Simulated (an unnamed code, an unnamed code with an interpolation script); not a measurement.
# GeSe (Pnma): what limits a Wannier interpolation of GW, part 2 of 2

How do the Wannier model and the GW settings move the interpolated bands of GeSe (Pnma)?

unnamed code; maximally localised Wannier functions, LDA, plane waves, PAW. Known limits of the many-body steps: not at the basis limit; no spin-orbit coupling; coarse k mesh.

So far. Step 3 (Wannier model on 2×6×4): Near the gap the model misses directly solved bands by 11.2 meV r.m.s. and by 74 meV at most in the window tested. This tests the starting bands, not the corrections carried with them.

The database entry behind the starting cell differs from later determinations by our own check (about 0.3 % short), so it need not match the best structure at ambient conditions.

### Step 5. G0W0: 2×6×4 mesh, 1337 empty bands, screening to 220 eV

G0W0 replaces the xc potential by the self-energy, built once from these orbitals. Only a window of levels is corrected, while the sums run over the empty bands that the input names.

This step: G0W0 on LDA, plane waves, PAW.

The input, input.yaml:

```yaml
crystal:
  lattice:
    - [10.79, 0.0, 0.0]
    - [0.0, 3.82, 0.0]
    - [0.0, 0.0, 4.38]
  atoms:
    - { symbol: Ge, position: [0.121, 0.75, 0.894] }
    - { symbol: Ge, position: [0.621, 0.75, 0.606] }
    - { symbol: Ge, position: [0.379, 0.25, 0.394] }
    - { symbol: Ge, position: [0.879, 0.25, 0.106] }
    - { symbol: Se, position: [0.852, 0.75, 0.497] }
    - { symbol: Se, position: [0.352, 0.75, 0.003] }
    - { symbol: Se, position: [0.648, 0.25, 0.997] }
    - { symbol: Se, position: [0.148, 0.25, 0.503] }
kpoints:
  mp_grid: { grid: [2, 6, 4] }
hamiltonian:
  xc: lda
scf:
  occupations: { method: fixed }
gw:
  n_empty_bands: 1337
  ecut_chi: 220.0
  qp_bands: [v16, c8]
  screening: { model: contour_deformation }
```

Started as:

```bash
> dft run input.yaml --threads 16 --pin off --max-ram 64512MiB --backend cuda --events-out ev --progress --plain --runs-dir out --devices 1 --max-vram 157GiB
```

Numbers of over 12 decimals in the logs are rounded to 6 here.

Log:

```text
GPUs: using 1 of 1 available (devices: 1).
[...]
Crystal: 8 atoms, lattice volume = 180.534 Å³
Basis set: ecut = 420 eV, 3547 PW (Γ)
Bands: 72, of which v1, the nominal top of the filled ones, is band 60 counted from 1 (59 counted from 0)
Symmetry: 8 space group operations
[...]
k-points: 24 of 48
[...]
21    67     10.5598    -8.3333    -4.0566   -12.5317  0.7630    10.7020    10.7016  root
[...]
23    65     13.4186    -9.6183    -5.3402   -15.1390  0.7218    13.5994    13.5991  root
    23    66     13.4186    -9.6183    -5.3402   -15.1390  0.7218    13.5994    13.5991  root
    23    67     13.4186    -9.6183    -5.3402   -15.1390  0.7218    13.5994    13.5991  root
    23    68     13.4186    -9.6183    -5.3402   -15.1390  0.7218    13.5994    13.5991  root
[key lines of the parts left out:]
SCF converged after 7 iterations
Free energy (F): -38397.609816 eV
Fermi energy:    8.463966 eV
```

It took 3.3 min on 1 × NVIDIA GB200 with 16 threads of Arm Neoverse V2, shared host; peak memory 6.3 GiB; 8.3 min of CPU time.

The G0W0 gap on the mesh is 1.165 eV.

### Step 6. G0W0: 2×6×4 mesh, 621 empty bands, screening to 132 eV

Changes to input.yaml since step 5:

```diff
@@ -21,4 +21,4 @@
 gw:
-  n_empty_bands: 1337
-  ecut_chi: 220.0
+  n_empty_bands: 621
+  ecut_chi: 132
   qp_bands: [v16, c8]
```

Log:

```text
GPUs: using 1 of 1 available (devices: 1).
[...]
Crystal: 8 atoms, lattice volume = 180.534 Å³
Basis set: ecut = 420 eV, 3547 PW (Γ)
Bands: 72, of which v1, the nominal top of the filled ones, is band 60 counted from 1 (59 counted from 0)
Symmetry: 8 space group operations
[...]
k-points: 24 of 48
[...]
21    67     10.5598    -8.3333    -3.9655   -12.5317  0.7629    10.7936    10.7926  root
[...]
23    65     13.4186    -9.6183    -5.2021   -15.1390  0.7200    13.7383    13.7372  root
    23    66     13.4186    -9.6183    -5.2021   -15.1390  0.7200    13.7383    13.7372  root
    23    67     13.4186    -9.6183    -5.2021   -15.1390  0.7200    13.7383    13.7372  root
    23    68     13.4186    -9.6183    -5.2021   -15.1390  0.7200    13.7383    13.7372  root
[key lines of the parts left out:]
SCF converged after 7 iterations
Free energy (F): -38397.609816 eV
Fermi energy:    8.463966 eV
```

Wall time 47 s (1 × NVIDIA GB200 with 16 threads); peak memory 3.2 GiB; 2.2 min of CPU time.

The G0W0 gap on the mesh is 1.103 eV.

### Step 7. G0W0: 2×6×4 mesh, 1337 empty bands, screening to 220 eV, plasmon pole

Changes to input.yaml since step 6:

```diff
@@ -21,5 +21,5 @@
 gw:
-  n_empty_bands: 621
-  ecut_chi: 132
+  n_empty_bands: 1337
+  ecut_chi: 220.0
   qp_bands: [v16, c8]
-  screening: { model: contour_deformation }
+  screening: { model: godby_needs }
```

Log:

```text
GPUs: using 1 of 1 available (devices: 1).
[...]
Crystal: 8 atoms, lattice volume = 180.534 Å³
Basis set: ecut = 420 eV, 3547 PW (Γ)
Bands: 72, of which v1, the nominal top of the filled ones, is band 60 counted from 1 (59 counted from 0)
Symmetry: 8 space group operations
[...]
k-points: 24 of 48
[...]
21    67     10.5598    -8.3333    -4.0717   -12.5317  0.7940    10.6865    10.6864  root
[...]
23    65     13.4186    -9.6183    -5.2160   -15.1390  0.7711    13.7234    13.7233  root
    23    66     13.4186    -9.6183    -5.2160   -15.1390  0.7711    13.7234    13.7233  root
    23    67     13.4186    -9.6183    -5.2160   -15.1390  0.7711    13.7234    13.7233  root
    23    68     13.4186    -9.6183    -5.2160   -15.1390  0.7711    13.7234    13.7233  root
[key lines of the parts left out:]
SCF converged after 7 iterations
Free energy (F): -38397.609816 eV
Fermi energy:    8.463966 eV
```

Wall time 7.1 min (1 × NVIDIA GB200 with 16 threads); peak memory 17 GiB.

The G0W0 gap on the mesh is 1.119 eV.

### Step 8. Interpolated results

Times are wall times on 1 × NVIDIA GB200 with 16 threads of Arm Neoverse V2, shared host, good to a factor of about two.

```csv
GW mesh,empty bands,cutoff (eV),frequency,gap on mesh (eV),gap over zone (eV),direct gap (eV),valence width (eV),GW time
2×6×4,1337,220,contour deformation,1.165,0.914,1.165,9.165,3.3 min
2×6×4,621,132,contour deformation,1.103,0.855,1.103,9.184,47 s
2×6×4,1337,220,plasmon pole,1.119,0.865,1.119,9.343,7.1 min
```

### Step 9. Results

```yaml
2x6x4_mesh_1337_empty_bands_screening_to_220_ev: 0.91 eV
2x6x4_mesh_621_empty_bands_screening_to_132_ev: 0.85 eV
2x6x4_mesh_1337_empty_bands_screening_to_220_ev_plasmon_pole: 0.86 eV
```

What this shows: The largest change, −0.06 eV in the gap over the zone, comes with 2×6×4 mesh, 621 empty bands, screening to 132 eV. The first run is a reference, not a converged one, and where a row moves several settings no single cause can be named. Coarser Wannier mesh (2×6×4): the miss near the gap goes from under 1 (the model on 4×12×8) to 11 meV and the total spread from 68.9 to 62.9 Å². With 2×6×4 mesh, 621 empty bands, screening to 132 eV the gap over the zone moves by −0.06 eV and that on the mesh by −0.06 eV. With 2×6×4 mesh, 1337 empty bands, screening to 220 eV, plasmon pole the gap over the zone moves by −0.05 eV and that on the mesh by −0.05 eV. Gaps over the zone and on the mesh differ where an edge lies off the mesh, or where a GW run starts from another density: the starting gap over the zone is 0.581 eV, on the GW meshes it is 0.683 eV. The 2×6×4 mesh is coarse for this cell (its supercell is 18 Å along the shortest edge). The RPA ε∞ on it, from the LDA start, is 15.31, 16.67 and 23.70; such meshes misread the long-range screening, most where the gap is narrow. The many-body steps are scalar-relativistic: spin-orbit coupling is not in them.

[Paths, hosts, dates, memory and timing lines, banners, echoed tables and standing remarks are left out of the program output.]

[Logs are printed without paths, hosts, clocks, repeated set-up lines and the standing remarks that a program may print on its own settings, such as how far it seeks lower states.]

[Runs of the session that timed out or met a known fault of the program may be left out.]

[Hosts, paths, dates, database ids (printed as entryN), source tags and the programs' standing remarks are cut or masked in the printed files.]
